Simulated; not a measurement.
# Grüneisen parameters and expansion of Ge (Germanium, Fd-3m)

Aim: how the vibrations of Germanium shift with volume, and the expansion that follows.

Measurements to reproduce:
- volume expansion coefficient 16.2 1e-6/K, heat capacity C_P per formula unit 23.3 J/mol/K and bulk modulus 78 GPa near room temperature (given in “High-Throughput Prediction of Finite-Temperature Properties using the Quasi-Harmonic Approximation”, 2016, arXiv:1603.06924)

Method: DFT PBEsol, scalar-relativistic, plane waves, PAW.

## (1) The structure

Symmetry: Fd-3m, No. 227, cubic system. Conventional cell: a = 5.658 Å, b = 5.658 Å, c = 5.658 Å, α = 90.00°, β = 90.00°, γ = 90.00°. Nearest to Ge lie 4 Ge at 2.45 Å.

## (2) A first coarse run

A cheap single point shows whether the cell is a metal or an insulator and how far it is from rest; that sets the k-mesh and the occupations of what follows.

input.yaml reads:

```yaml
crystal:
  lattice:
    - [0.0, 2.82891, 2.82891]
    - [2.82891, 0.0, 2.82891]
    - [2.82891, 2.82891, 0.0]
  atoms:
    - { symbol: Ge, position: [0.0, 0.0, 0.0] }
    - { symbol: Ge, position: [0.25, 0.25, 0.25] }
kpoints:
  mp_grid: { grid: [6, 6, 6] }
hamiltonian:
  xc: pbesol
scf:
  occupations: { method: gaussian, width: 0.1 }
  lower_state_search: "off"
output:
  forces: true
  stress: true
  eigenvalues: true
```

On the command line:

```
$ dft run input.yaml --threads 8 --pin off --max-ram 16384MiB --backend cpu --events-out ev --progress --plain --runs-dir out
```

Numbers of over 12 decimals in the logs are rounded to 6 here.

What it wrote:

```text
Engine: dft, aarch64-unknown-linux-gnu
Pseudopotentials: kind: paw
Pseudopotential: Ge, paw, valence charge 14, recommended cutoff 420 eV (normal), Ge.paw
Functional definition: PBEsol
  exchange = pbesol_x
  correlation = pbesol_c
Crystal: 2 atoms, lattice volume = 45.278 Å³
Basis set: ecut = 420 eV, 893 PW (Γ), exchange–correlation on 54×54×54 points (8 copies of the dense FFT grid, shifted against one another)
Bands: 18, of which v1, the nominal top of the filled ones, is band 14 counted from 1 (13 counted from 0)
Symmetry: 48 space group operations
Space group: Fd-3m (ITA 227), of the structure as read, at distance tolerance 3.6e-5 Å
k-points: 16 of 216
Non-local potential: Ge, projectors of the file, l = 0: 2, l = 1: 2, l = 2: 3, l = 3: 1
PAW form: soft (Blöchl's): semilocal exchange-correlation on the pseudo side does not see the compensation charge
PAW frozen core: Ge, regenerated for the run's functional, and the local potential with it (the file was generated under x = pbe(κ = 0.804, μ = 0.219515), c = pbe(β = 0.066725))
PAW one-centre angular grid: Ge, 590 points (default); XC on 64 Gauss nodes
Initial density: superposition of atomic densities (neutral atoms: chi_scale 0, normalization atom), corrected by the library's trained network
Initial wavefunctions: pseudopotential atomic-orbital guess
Functional: x = pbesol(κ = 0.804, μ = 0.123457), c = pbesol(β = 0.046)
SCF iter   1: F=—  HF=-8506.947790 eV  |F-HF|=—  |Δ(HF+E_count)|=         —  Δρ=1.96e-3  dr2=2.03e-3  ethr=1.77e-3  ⟨swp⟩=5.6  Hψ=1326  notcnv=0
preconditioner: auto → none  [insulator: Δε(μ)=0.113 eV  Ē_g=23.350 eV  σ=0.100 eV  W_gap=0.53  n_scr=14 (ndim 8)  ℏωp=29.2 eV  f_vac=0.080  D(μ)=0.29/eV (n_scr^D=0)  ε∞_Penn≈2.6]
SCF iter   2: F=—  HF=-8506.946546 eV  |F-HF|=—  |Δ(HF+E_count)|=   1.24e-3  Δρ=1.01e-3  dr2=3.36e-4  ethr=7.26e-6  ⟨swp⟩=2.6  Hψ=600  notcnv=0
SCF iter   3: F=—  HF=-8506.946652 eV  |F-HF|=—  |Δ(HF+E_count)|=   1.06e-4  Δρ=2.74e-4  dr2=2.33e-5  ethr=1.20e-6  ⟨swp⟩=2.0  Hψ=513  notcnv=0
SCF iter   4: F=—  HF=-8506.946625 eV  |F-HF|=—  |Δ(HF+E_count)|=   2.71e-5  Δρ=8.49e-5  dr2=2.23e-6  ethr=8.30e-8  ⟨swp⟩=2.0  Hψ=513  notcnv=0
SCF iter   5: F=—  HF=-8506.946625 eV  |F-HF|=—  |Δ(HF+E_count)|=   7.64e-7  Δρ=2.90e-5  dr2=2.60e-7  ethr=7.95e-9  ⟨swp⟩=2.0  Hψ=507  notcnv=0
SCF iter   6: F=-8506.946625 eV  HF=-8506.946625 eV  |F-HF|=2.28e-9  |Δ(HF+E_count)|=   5.42e-8  Δρ=4.53e-6  dr2=5.33e-9  ethr=3.57e-10  ⟨swp⟩=5.0  Hψ=1290  notcnv=0
SCF 1 converged in 6 iterations: F = -8506.946625 eV  dr2 = 5.33e-9
  greatest PAW one-centre occupation: 0.998 electrons in one spin orbital (limit 2), on the Ge atom at site 1 (counted from 0), in its partial waves of l = 2
SCF converged after 6 iterations
Free energy (F): -8506.946625 eV
Harris-Foulkes:  -8506.946625 eV  (|F-HF|=2.28e-9)
Internal energy: -8506.945205 eV  (E = F + TS)
E sigma→0 (E₀):  -8506.945915 eV
Entropy (-TS):   -0.001420 eV (-0.710 meV/atom)
Fermi energy:    8.474093 eV
--- Per-component energies (eV) ---
  E_band       = -302.091372
  E_kinetic    = 223.377623
  E_local      = -4944.783197  (includes V_loc(G=0)·N_el)
  E_nonlocal   = 840.574860
  E_hartree    = 2167.711826
  E_xc         = -150.017341
  E_vxc        = -129.578966  (∫ρ·V_xc dr)
  E_paw        = -3958.510845  (= ΣΔE_a)
  E_vpaw       = -627.110855  (= ΣTr[D̂ρ^β])
  E_aug_tail   = 0.000703  (compensation charges beyond the density's cutoff)
  E_ewald      = -2687.134708
  E_core_change = 1.835872  (= ΣΔE_core)
  E_smearing   = -0.001420  (= −TS)
  E_closure    = 0.000000  (closes the sum)
  Σ components = -8506.946625   (vs F -8506.946625, Δ=0.00e0)
--- Forces (eV/Å), atoms counted from 1 ---
  atom   1  Ge     0.00000000    -0.00000000    -0.00000000
  atom   2  Ge     0.00000000     0.00000000    -0.00000000
  max |Σ_I F_I| component: 3.70e-17 eV/Å
--- Stress (GPa, compression-positive) ---
        0.718491      -0.000000       0.000000
       -0.000000       0.718491      -0.000000
        0.000000      -0.000000       0.718491
  P = ⅓ Tr σ = 0.7185 GPa (7.185 kbar)
--- Band table (eV; the first three rows and the last of 16) ---
  k-point 0: bands = [... 10 lower, -4.3456, 8.4337, 8.4507, 8.4507, 8.4507, 10.9728, 10.9728, 10.9728]
  k-point 1: bands = [... 10 lower, -4.0084, 5.2631, 7.9255, 7.9255, 9.3575, 11.6662, 11.6662, 12.5572]
  k-point 2: bands = [... 10 lower, -3.0728, 2.3384, 7.2796, 7.2796, 8.7944, 12.1873, 12.1873, 15.3941]
  k-point 15: bands = [... 10 lower, -0.3768, -0.3768, 4.6877, 4.6877, 11.0772, 11.0772, 14.9621, 14.9621]
```

Wall time 0.74 s (8 threads of Arm Neoverse V2, shared host); peak memory 0.3 GiB; 1.4 s of CPU time.

This step gave:

| Item | Value |
| --- | --- |
| pressure | 0.7185 GPa |
| volume per atom | 22.64 Å³/atom |
| gap on the k-mesh | 0 eV |

The start is under 0.72 GPa at this level and looks like a metal on this mesh.

## (3) Relaxation

The vibrations must be taken about the equilibrium of this functional, not about the starting cell, so the structure is relaxed.

input.yaml: that of step 2 with these lines changed.

```diff
@@ -9,3 +9,3 @@
 kpoints:
-  mp_grid: { grid: [6, 6, 6] }
+  mp_grid: { grid: [14, 14, 14] }
 hamiltonian:
@@ -19 +19,6 @@
   eigenvalues: true
+relax:
+  adjacent_minimum: "off"
+  f_tol: 0.005
+  max_steps: 80
+  cell: { stress_tol: 0.05 }
```

What it wrote:

```text
[...]
Crystal: 2 atoms, lattice volume = 45.278 Å³
Basis set: ecut = 420 eV, 893 PW (Γ), exchange–correlation on 54×54×54 points (8 copies of the dense FFT grid, shifted against one another)
Bands: 18, of which v1, the nominal top of the filled ones, is band 14 counted from 1 (13 counted from 0)
Symmetry: 48 space group operations
[...]
k-points: 104 of 2744
[...]
SCF iter   1: F=—  HF=-8506.994430 eV  |F-HF|=—  |Δ(HF+E_count)|=         —  Δρ=2.54e-3  dr2=3.48e-3  ethr=1.77e-3  ⟨swp⟩=5.7  Hψ=8772  notcnv=0
[...]
SCF iter   6: F=-8506.993072 eV  HF=-8506.993072 eV  |F-HF|=2.09e-9  |Δ(HF+E_count)|=   3.60e-8  Δρ=2.07e-6  dr2=9.13e-10  ethr=3.42e-10  ⟨swp⟩=5.0  Hψ=8417  notcnv=0
SCF 1 converged in 6 iterations: F = -8506.993072 eV  dr2 = 9.13e-10
[...]
relax step   1: F+E_penalty+E_count = -8506.99307175 eV  Δ(F+E_penalty+E_count) = +0.000e0 eV  max|allowed force component| = 1.850e-17 eV/Å  Δτ_max = 0.0000 Å  P = +0.654 GPa  Ω = 45.278 Å³  (6 SCF iters, dr2 threshold 1.00e-7 eV, accepted)
Crystal: 2 atoms, lattice volume = 45.629 Å³
[...]
iter 1 solved again at ethr=3.11e-7 eV; its pass at ethr=3.10e-3 eV (dr2=8.71e-5 eV) is discarded
[...]
SCF iter   5: F=-8506.993867 eV  HF=-8506.993867 eV  |F-HF|=5.31e-8  |Δ(HF+E_count)|=   1.88e-7  Δρ=8.75e-6  dr2=2.50e-8  ethr=5.10e-10  ⟨swp⟩=5.0  Hψ=8174  notcnv=0
SCF 2 converged in 5 iterations: F = -8506.993867 eV  dr2 = 2.50e-8
relax step   2: F+E_penalty+E_count = -8506.99386709 eV  Δ(F+E_penalty+E_count) = -7.953e-4 eV  max|allowed force component| = 1.561e-17 eV/Å  Δτ_max = 0.0000 Å  P = +0.122 GPa  Ω = 45.629 Å³  energy of the carried Pulay correction = -5.085e-5 eV  (5 SCF iters, dr2 threshold 2.00e-7 eV, accepted)
Crystal: 2 atoms, lattice volume = 45.710 Å³
[...]
SCF iter   5: F=-8506.993887 eV  HF=-8506.993887 eV  |F-HF|=2.46e-9  |Δ(HF+E_count)|=   9.33e-9  Δρ=1.53e-6  dr2=9.98e-10  ethr=5.32e-11  ⟨swp⟩=3.5  Hψ=5452  notcnv=0
SCF 3 converged in 5 iterations: F = -8506.993887 eV  dr2 = 9.98e-10
relax step   3: F+E_penalty+E_count = -8506.99388713 eV  Δ(F+E_penalty+E_count) = -2.004e-5 eV  max|allowed force component| = 6.476e-17 eV/Å  Δτ_max = 0.0000 Å  P = +0.002 GPa  Ω = 45.710 Å³  energy of the carried Pulay correction = -6.260e-5 eV  (5 SCF iters, dr2 threshold 3.74e-8 eV, accepted)
[...]
SCF iter   1: F=—  HF=-8506.993954 eV  |F-HF|=—  |Δ(HF+E_count)|=         —  Δρ=5.39e-6  dr2=2.79e-9  ethr=2.35e-7  ⟨swp⟩=2.4  Hψ=12827  notcnv=0
eigensolver tolerance schedule: the retry pair's looser diagonalisation over-reported the residual by 23567.23 of it (diagonalisation noise at an unbounded share of the residual, at the tolerance the schedule requests for it); recorded, not acted on — ethr = c·dr2/N_el stays at c = 1.0e-1
SCF iter   2: F=—  HF=-8506.993952 eV  |F-HF|=—  |Δ(HF+E_count)|=   2.63e-6  Δρ=5.31e-6  dr2=5.48e-9  ethr=9.96e-12  ⟨swp⟩=3.0  Hψ=4527  notcnv=0
[...]
SCF iter   5: F=-8506.993952 eV  HF=-8506.993952 eV  |F-HF|=7.28e-12  |Δ(HF+E_count)|=  8.55e-11  Δρ=1.21e-7  dr2=9.56e-12  ethr=1.00e-12  ⟨swp⟩=5.0  Hψ=7079  notcnv=0
SCF 4 converged in 5 iterations: F = -8506.993952 eV  dr2 = 9.56e-12
relax step   4: F+E_penalty+E_count = -8506.99395170 eV  Δ(F+E_penalty+E_count) = -6.457e-5 eV  max|allowed force component| = 3.585e-17 eV/Å  Δτ_max = 0.0000 Å  P = +0.002 GPa  Ω = 45.710 Å³  stress off target by 2.39e-3 GPa  SCF on the basis re-selected at this cell (its energy is not comparable with the rows above)  (5 SCF iters)
basis re-selected at this cell: Δ(F+E_penalty+E_count) = -6.457e-5 eV, ΔP = +0.000 GPa vs the last step (what re-selecting the basis moved, of the pressure what is left beyond the Pulay correction that the steps carried, after the strain that the cell walked since its last selection, with what the two solves' SCF thresholds leave and, on support functions, any second-order correction that the steps lacked; it is no m [...]
SCF converged after 5 iterations
Free energy (F): -8506.993952 eV
[...]
Internal energy: -8506.993706 eV  (E = F + TS)
E sigma→0 (E₀):  -8506.993829 eV
Entropy (-TS):   -0.000246 eV (-0.123 meV/atom)
Fermi energy:    8.330601 eV
[...]
--- Stress (GPa, compression-positive) ---
        0.002386      -0.000000       0.000000
       -0.000000       0.002386      -0.000000
        0.000000      -0.000000       0.002386
  P = ⅓ Tr σ = 0.0024 GPa (0.024 kbar)
--- Band table (eV; the first three rows and the last of 104) ---
  k-point 0: bands = [... 10 lower, -4.4074, 8.2119, 8.3153, 8.3153, 8.3153, 10.8378, 10.8378, 10.8378]
  k-point 1: bands = [... 10 lower, -4.3454, 6.9663, 8.1901, 8.1901, 9.1324, 11.0046, 11.0046, 11.1013]
  k-point 2: bands = [... 10 lower, -4.1611, 5.5816, 7.9041, 7.9041, 9.2458, 11.3862, 11.3862, 11.9994]
  k-point 103: bands = [... 10 lower, -0.4578, -0.4578, 4.4571, 4.4571, 11.9182, 11.9182, 13.6246, 13.6246]
--- Relaxed structure (3 steps of the walk, 3 accepted, 1 SCFs on fresh bases) ---
  F+E_penalty+E_count = -8506.99395170 eV   max|allowed force component| = 3.585e-17 eV/Å   (the final SCF, on the basis selected at the relaxed cell)
  cell:  # Å, volume = 45.7102 Å³
    - [0, 2.837882, 2.837882]
    - [2.837882, 0, 2.837882]
    - [2.837882, 2.837882, 0]
  atoms:
    - { symbol: Ge, position: [0, 0, 0] }
    - { symbol: Ge, position: [0.25, 0.25, 0.25] }
```

It took 2.2 s on 8 threads; peak memory 0.42 GiB; 15 s of CPU time.

The steps of the relaxation:

| step | energy less that of the first step (eV) | largest force component (eV/Å) | pressure (GPa) | volume (Å³) |
| --- | --- | --- | --- | --- |
| 1 | 0.0000 | 0.0000 | 0.65 | 45.28 |
| 2 | -0.0008 | 0.0000 | 0.12 | 45.63 |
| 3 | -0.0008 | 0.0000 | 0.00 | 45.71 |
| 4* | -0.0009 | 0.0000 | 0.00 | 45.71 |

Relaxation steps marked * repeat the geometry before them on a plane-wave basis chosen anew for their cell, so energy and pressure can jump there.

Forces are held to the 48 operations that the run works with; a distortion that breaks them can't arise in this run.

| conventional cell, symmetrised | before | after | change |
| --- | --- | --- | --- |
| a (Å) | 5.658 | 5.676 | +0.3 % |
| b (Å) | 5.658 | 5.676 | +0.3 % |
| c (Å) | 5.658 | 5.676 | +0.3 % |
| volume (Å³/atom) | 22.64 | 22.86 | +1.0 % |

The relaxed structure:

```cif
data_structure
_symmetry_space_group_name_H-M 'P 1'
_symmetry_Int_Tables_number 1
_cell_length_a 4.0134
_cell_length_b 4.0134
_cell_length_c 4.0134
_cell_angle_alpha 60.000
_cell_angle_beta 60.000
_cell_angle_gamma 60.000
_cell_volume 45.71
loop_
_atom_site_label
_atom_site_type_symbol
_atom_site_fract_x
_atom_site_fract_y
_atom_site_fract_z
_atom_site_occupancy
Ge1 Ge 0.00000 0.00000 0.00000 1
Ge2 Ge 0.25000 0.25000 0.25000 1
```

This step gave:

| Quantity | Value |
| --- | --- |
| pressure | 0.002386 GPa |
| volume per atom | 22.86 Å³/atom |

The relaxation ends with a pressure of 0.00 GPa.

## (4) Relaxing to small residual forces and stress

The relaxation is repeated with tighter thresholds on force and stress, since phonons are sensitive to what is left; a change of mesh or smearing in the input moves the cell too.

input.yaml reads:

```yaml
crystal:
  lattice:
    - [0.0, 2.8378824038, 2.8378824038]
    - [2.8378824038, 0.0, 2.8378824038]
    - [2.8378824038, 2.8378824038, 0.0]
  atoms:
    - { symbol: Ge, position: [0.0, 0.0, 0.0] }
    - { symbol: Ge, position: [0.25, 0.25, 0.25] }
kpoints:
  mp_grid: { grid: [16, 16, 16] }
hamiltonian:
  xc: pbesol
scf:
  occupations: { method: methfessel_paxton, width: 0.2 }
  lower_state_search: "off"
output:
  forces: true
  stress: true
  eigenvalues: true
relax:
  adjacent_minimum: "off"
  f_tol: 0.001
  max_steps: 60
  cell: { stress_tol: 0.01 }
```

What it wrote:

```text
[...]
Crystal: 2 atoms, lattice volume = 45.710 Å³
Basis set: ecut = 420 eV, 893 PW (Γ), exchange–correlation on 54×54×54 points (8 copies of the dense FFT grid, shifted against one another)
Bands: 18, of which v1, the nominal top of the filled ones, is band 14 counted from 1 (13 counted from 0)
Symmetry: 48 space group operations
[...]
k-points: 145 of 4096
[...]
k-point 144: bands = [... 10 lower, -0.4529, -0.4529, 4.4237, 4.4237, 12.5584, 12.5584, 12.9419, 12.9419]
--- Relaxed structure (1 steps of the walk, 1 accepted, 1 SCFs on fresh bases) ---
[...]
cell:  # Å, volume = 45.7102 Å³
    - [0.0, 2.8378824038, 2.8378824038]
    - [2.8378824038, 0.0, 2.8378824038]
    - [2.8378824038, 2.8378824038, 0.0]
  atoms:
    - { symbol: Ge, position: [0.0, 0.0, 0.0] }
    - { symbol: Ge, position: [0.25, 0.25, 0.25] }
[key lines of the parts left out:]
SCF converged after 5 iterations
Free energy (F): -8506.994088 eV
Fermi energy:    8.333911 eV
P = ⅓ Tr σ = 0.0019 GPa (0.019 kbar)
```

It took 1.8 s on 8 threads; peak memory 0.45 GiB; 12 s of CPU time.

Little changed from the start: no atom moved by 0.005 Å and no cell edge by 0.1 %.

This step gave:

| Quantity | Value |
| --- | --- |
| pressure | 0.001876 GPa |

The residual pressure is 0.0019 GPa, small enough for phonons.

[end of part 1 of 4]

[Logs are printed without paths, hosts, clocks, repeated set-up lines and the standing remarks that a program may print on its own settings, such as how far it seeks lower states.]

[Hosts, paths, dates, database ids (printed as entryN), source tags and the programs' standing remarks are cut or masked in the printed files.]

[A step with changed settings may run another functional than the one named; its input shows which.]

[Pressures of single members of a volume series are the stress at the run's cutoff; with an incomplete basis they can lie off −dE/dV of the same runs, and they are not shown converged.]
